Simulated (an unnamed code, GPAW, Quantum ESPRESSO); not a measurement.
# Bands by layer and vacuum level of the (100) face of fcc Ag (10-atom slab), part 9 of 9

Aim: the bands that angle-resolved photoemission would see on the (100) face of fcc Ag (10-atom slab), and the vacuum level.

From the literature, measured:
- Work function, bare Ag(001) substrate: 4.36 eV (photoemission secondary electron cut-off; sputtered and annealed single crystal in UHV). “Tunable Energy Level Alignment in the Multilayers of Carboxylic Acids on Silver”, 2022, arxiv:2204.02141.
- Work function, clean Ag(100) surface: 4.38 eV (synchrotron photoelectron spectroscopy, secondary electron cut-off; sputtered and annealed single crystal in UHV). “Robust Dipolar Layers between Organic Semiconductors and Silver for Energy-Level Alignment”, 2023, arxiv:2312.08233.
- Work function, clean Ag(100): 4.64 eV (photoelectric measurement; bulk silver surface, earlier work; Literature value quoted for comparison). Quoted in “Spatial inhomogeneity and temporal dynamics of a 2D electron gas in interaction with a 2D adatom gas”, 2016, arxiv:1610.05007.

unnamed code, Quantum ESPRESSO 7.5 and GPAW 26.7.0; DFT, PBEsol, plane-wave PAW, default files, scalar-relativistic (the session's first sound run).

So far, work function, upper face (eV): step 3 (relaxation, PBEsol) 4.39; step 4 (layer-resolved bands, DOS and potential, PBEsol) 4.38; step 5 (with spin–orbit coupling, PBEsol spin-orbit) 4.38; step 7 (Quantum ESPRESSO: planar potential) 4.40; step 10 (GPAW, plane waves, PBEsol, GPAW) 4.39.

### Step 14. Z+1 stand-in on atom 1

This step: DFT, PBEsol, plane-wave PAW, default files, scalar-relativistic (unnamed code).

System of this step: CdAg39. The cell holds 40 atoms: 1 Cd and 39 Ag. Its edges and angles: a = 5.778 Å, b = 8.171 Å, c = 31.385 Å, α = 90.0°, β = 90.0°, γ = 135.0°. It derives from Ag. Regions: L1, 4 atoms (1 Cd and 3 Ag); L2, 4 atoms (4 Ag); L3, 4 atoms (4 Ag); mid, 8 atoms (8 Ag); rest, 20 atoms (20 Ag). Vacuum lies along c.

An atom with a screened core hole acts much like the next element, so total energies with that element on different sites give core-level shifts. The cell is repeated 2×2×1 to part the stand-in from its images.

input.yaml reads:

```yaml
crystal:
  lattice:
    - [5.777769509, 0.0, 0.0]
    - [-5.777769509, 5.777769509, 0.0]
    - [0.0, 0.0, 31.38475]
  atoms:
    - { symbol: Cd, position: [0.5, 0.5, 0.7881425395] }
    - { symbol: Ag, position: [0.5, 1.0, 0.7881425395] }
    - { symbol: Ag, position: [1.0, 0.5, 0.7881425395] }
    - { symbol: Ag, position: [1.0, 1.0, 0.7881425395] }
    - { symbol: Ag, position: [0.5, 0.25, 0.7254757143] }
    - { symbol: Ag, position: [0.5, 0.75, 0.7254757143] }
    - { symbol: Ag, position: [1.0, 0.25, 0.7254757143] }
    - { symbol: Ag, position: [1.0, 0.75, 0.7254757143] }
    - { symbol: Ag, position: [0.5, 0.5, 0.6613939294] }
    - { symbol: Ag, position: [0.5, 1.0, 0.6613939294] }
    - { symbol: Ag, position: [1.0, 0.5, 0.6613939294] }
    - { symbol: Ag, position: [1.0, 1.0, 0.6613939294] }
    - { symbol: Ag, position: [0.5, 0.25, 0.597631015] }
    - { symbol: Ag, position: [0.5, 0.75, 0.597631015] }
    - { symbol: Ag, position: [1.0, 0.25, 0.597631015] }
    - { symbol: Ag, position: [1.0, 0.75, 0.597631015] }
    - { symbol: Ag, position: [0.5, 0.5, 0.532543672] }
    - { symbol: Ag, position: [0.5, 1.0, 0.532543672] }
    - { symbol: Ag, position: [1.0, 0.5, 0.532543672] }
    - { symbol: Ag, position: [1.0, 1.0, 0.532543672] }
    - { symbol: Ag, position: [0.5, 0.25, 0.467456328] }
    - { symbol: Ag, position: [0.5, 0.75, 0.467456328] }
    - { symbol: Ag, position: [1.0, 0.25, 0.467456328] }
    - { symbol: Ag, position: [1.0, 0.75, 0.467456328] }
    - { symbol: Ag, position: [0.5, 0.5, 0.402368985] }
    - { symbol: Ag, position: [0.5, 1.0, 0.402368985] }
    - { symbol: Ag, position: [1.0, 0.5, 0.402368985] }
    - { symbol: Ag, position: [1.0, 1.0, 0.402368985] }
    - { symbol: Ag, position: [0.5, 0.25, 0.3386060706] }
    - { symbol: Ag, position: [0.5, 0.75, 0.3386060706] }
    - { symbol: Ag, position: [1.0, 0.25, 0.3386060706] }
    - { symbol: Ag, position: [1.0, 0.75, 0.3386060706] }
    - { symbol: Ag, position: [0.5, 0.5, 0.2745242857] }
    - { symbol: Ag, position: [0.5, 1.0, 0.2745242857] }
    - { symbol: Ag, position: [1.0, 0.5, 0.2745242857] }
    - { symbol: Ag, position: [1.0, 1.0, 0.2745242857] }
    - { symbol: Ag, position: [0.5, 0.25, 0.2118574605] }
    - { symbol: Ag, position: [0.5, 0.75, 0.2118574605] }
    - { symbol: Ag, position: [1.0, 0.25, 0.2118574605] }
    - { symbol: Ag, position: [1.0, 0.75, 0.2118574605] }
kpoints:
  mp_grid: { grid: [10, 10, 1] }
scf:
  occupations: { method: fermi_dirac, width: 0.05 }
  n_extra_bands: 12
hamiltonian:
  xc: pbesol
  pseudopotentials: { kind: paw }
output:
  forces: true
  write_potential: true
  volumetric_format: []
efield:
  axis: 3
  dipole_correction: true
```

The run is started by

```console
$ dft run input.yaml --threads 8 --pin off --max-ram 22528MiB --backend cpu --events-out ev --progress --plain --runs-dir out
```

Numbers of over 12 decimals in the logs are rounded to 6 here.

The program printed:

```text
scf.n_extra_bands = 12 over 381 filled bands (N_el = 761.0): the run solves 393 bands
Engine: dft, aarch64-unknown-linux-gnu
Pseudopotentials: kind: paw
Pseudopotential: Cd, paw, valence charge 20, recommended cutoff 420 eV (normal), Cd.paw
Pseudopotential: Ag, paw, valence charge 19, recommended cutoff 420 eV (normal), Ag.paw
Functional definition: PBEsol
  exchange = pbesol_x
  correlation = pbesol_c
Crystal: 40 atoms, lattice volume = 1047.705 Å³
Basis set: ecut = 420 eV, 20533 PW (Γ), exchange–correlation on 80×120×432 points (8 copies of the dense FFT grid, shifted against one another)
Bands: 393, of which v1, the nominal top of the filled ones, is band 381 counted from 1 (380 counted from 0)
Symmetry: 8 space group operations
Space group: P4mm (ITA 99), of the structure as read, at distance tolerance 1.0e-4 Å
k-points: 21 of 100
Non-local potential: Cd, projectors of the file, l = 0: 3, l = 1: 2, l = 2: 2, l = 3: 1
Non-local potential: Ag, projectors of the file, l = 0: 3, l = 1: 2, l = 2: 2, l = 3: 1
PAW form: soft (Blöchl's): semilocal exchange-correlation on the pseudo side does not see the compensation charge
PAW frozen core: Cd, regenerated for the run's functional, and the local potential with it (the file was generated under x = pbe(κ = 0.804, μ = 0.219515), c = pbe(β = 0.066725))
PAW frozen core: Ag, regenerated for the run's functional, and the local potential with it (the file was generated under x = pbe(κ = 0.804, μ = 0.219515), c = pbe(β = 0.066725))
PAW one-centre angular grid: Cd, 590 points (default); XC on 64 Gauss nodes
PAW one-centre angular grid: Ag, 590 points (default); XC on 64 Gauss nodes
Initial density: superposition of atomic densities (neutral atoms: chi_scale 0, normalization atom), corrected by the library's trained network
Initial wavefunctions: pseudopotential atomic-orbital guess
Functional: x = pbesol(κ = 0.804, μ = 0.123457), c = pbesol(β = 0.046)
SCF iter   1: F=—  HF=-301547.702172 eV  |F-HF|=—  |Δ(HF+E_count)|=         —  Δρ=8.20e-3  dr2=1.92e0  ethr=1.77e-3  p=0.014 e·Å  D=2.47e-3 V/Å  ΔV_dip=-0.08 eV  dr2_dipole=5.42e-2  V_vac-E_F(+/−)=4.19/4.27 eV  ⟨swp⟩=5.8  Hψ=29834  notcnv=0  defer=4
efield: sawtooth ramp at fractional position 0.9500 (placed from the atoms, in the widest stretch of the axis that holds none; the zero of the levels goes with the place), width 0.1000; the density the first Hamiltonian is built on has a dipole p = 0.014 e·Å; the dipole correction subtracts the counter field D = 2.47e-3 V/Å, which shifts the + side's vacuum level by -0.08 eV against the − side's; the planar-averaged density in the ramp window peaks in size at 5.5e-5 e/Å³
preconditioner: auto → LDOS  [metal: Δε(μ)=0.010 eV  Ē_g=5.482 eV  σ=0.050 eV  W_gap=0.05  n_scr=324 (ndim 8)  ℏωp=24.1 eV  f_vac=0.336  D(μ)=10.17/eV (n_scr^D=40)  β→1.0]
SCF iter   2: F=—  HF=-301547.907668 eV  |F-HF|=—  |Δ(HF+E_count)|=   2.05e-1  Δρ=1.27e-2  dr2=1.36e0  ethr=2.53e-4  p=0.015 e·Å  D=2.64e-3 V/Å  ΔV_dip=-0.08 eV  dr2_dipole=2.00e-3  V_vac-E_F(+/−)=4.32/4.41 eV  ⟨swp⟩=2.0  Hψ=17890  notcnv=0  defer=15
SCF iter   3: F=—  HF=-301547.527238 eV  |F-HF|=—  |Δ(HF+E_count)|=   3.80e-1  Δρ=3.77e-3  dr2=1.18e-1  ethr=1.79e-4  p=0.015 e·Å  D=2.65e-3 V/Å  ΔV_dip=-0.08 eV  dr2_dipole=1.43e-5  V_vac-E_F(+/−)=4.30/4.38 eV  ⟨swp⟩=2.1  Hψ=12909  notcnv=0  defer=15
SCF iter   4: F=—  HF=-301547.489943 eV  |F-HF|=—  |Δ(HF+E_count)|=   3.73e-2  Δρ=2.59e-4  dr2=1.02e-3  ethr=1.55e-5  p=0.016 e·Å  D=2.70e-3 V/Å  ΔV_dip=-0.08 eV  dr2_dipole=1.18e-5  V_vac-E_F(+/−)=4.29/4.37 eV  ⟨swp⟩=2.8  Hψ=17789  notcnv=0  defer=15
SCF iter   5: F=—  HF=-301547.489638 eV  |F-HF|=—  |Δ(HF+E_count)|=   3.04e-4  Δρ=7.96e-5  dr2=6.80e-5  ethr=1.34e-7  p=0.016 e·Å  D=2.73e-3 V/Å  ΔV_dip=-0.09 eV  dr2_dipole=1.24e-6  V_vac-E_F(+/−)=4.29/4.37 eV  ⟨swp⟩=2.4  Hψ=17921  notcnv=0  defer=15
SCF iter   6: F=—  HF=-301547.489625 eV  |F-HF|=—  |Δ(HF+E_count)|=   1.37e-5  Δρ=2.51e-5  dr2=4.91e-6  ethr=8.93e-9  p=0.016 e·Å  D=2.75e-3 V/Å  ΔV_dip=-0.09 eV  dr2_dipole=6.05e-7  V_vac-E_F(+/−)=4.29/4.37 eV  ⟨swp⟩=2.1  Hψ=16021  notcnv=0  defer=15
SCF iter   7: F=—  HF=-301547.489625 eV  |F-HF|=—  |Δ(HF+E_count)|=   2.80e-7  Δρ=1.07e-5  dr2=1.31e-6  ethr=6.45e-10  p=0.016 e·Å  D=2.76e-3 V/Å  ΔV_dip=-0.09 eV  dr2_dipole=5.29e-8  V_vac-E_F(+/−)=4.29/4.37 eV  ⟨swp⟩=3.0  Hψ=19011  notcnv=0  defer=15
```

The job ended after 3.7 min (8 threads of Arm Neoverse V2, shared host; peak memory 16 GiB).

Residual by cycle:

cycle, log10 residual and a bar from the least value:
```
        1        0.3 ##############################
        2        0.1 #############################
        3       -0.9 ########################
        4       -3.0 ##############
        5       -4.2 ########
        6       -5.3 ###
        7       -5.9
```

The run was cut off at its time limit.

After 7 cycles the residual stands at 1.3e-6.

### Step 15. Outcome

- work function: 4.38 eV
- Ag 4d centre of the filled part above −10 eV, from the plotted curve, middle: -4.34 eV
- Ag 4d centre of the filled part above −10 eV, from the plotted curve, layer 1: -4.08 eV
- Ag 4d centre of the filled part above −10 eV, from the plotted curve, layer 3: -4.39 eV

The Fermi level of the (100) face of fcc Ag (10-atom slab) lies 4.38 eV below the vacuum. Only the strongest levels a point were stored, too few to count surface states. At 21.2 eV the valence spectrum has its highest listed peaks within 9.25 eV at 3.0 eV (Ag 4d) and 4.5 eV (Ag 4d). At 1486.7 eV the valence spectrum has its highest listed peaks within 9.25 eV at 3.0 eV (Ag 4d), 3.7 eV (Ag 4d), 4.5 eV (Ag 4d) and 5.7 eV (Ag 4d). The shell named is the one with most of the intensity, cross sections included, not always the one with most states there. In the main run, from 1486.7 eV towards hard X-rays the Ag 5s share grows by 10 points, as its cross section falls more slowly with photon energy than those of the shells it gains on. With spin-orbit coupling on, the work function stays within 0.02 eV. The plane-wave programs agree on the work function, upper face to 0.02 eV. Over the 10 levels in this table, those of QE differ from the unnamed code's by 0.003 eV on average and 0.005 eV at most, matching each to the nearest level within 0.3 eV; 2 of 12 found no partner that near. Over the 10 levels in this table, those of GPAW differ from the unnamed code's by 0.011 eV on average and 0.017 eV at most, matching each to the nearest level within 0.3 eV; 2 of 12 found no partner that near. Against experiment, the work function is 4.38 eV here and 4.36 eV measured (“Tunable Energy Level Alignment in the Multilayers of Carboxylic Acids on Silver”, 2022, arxiv:2204.02141), alike to 0.05 eV. Papers on this face give 4.36 to 4.64 eV, so a single measurement carries that much doubt. Small or evenly spaced maxima in the DOS and spectra can be ripples of the k-mesh or the slab's few quantum-well levels.

[Logs are printed without paths, hosts, clocks, repeated set-up lines and the standing remarks that a program may print on its own settings, such as how far it seeks lower states.]

[Hosts, paths, dates, database ids (printed as entryN), source tags and the programs' standing remarks are cut or masked in the printed files.]

[Maps of the electrostatic potential energy from the unnamed code leave out the sawtooth potential of an applied field or a dipole correction, so their vacuum need not be flat; work functions include it.]
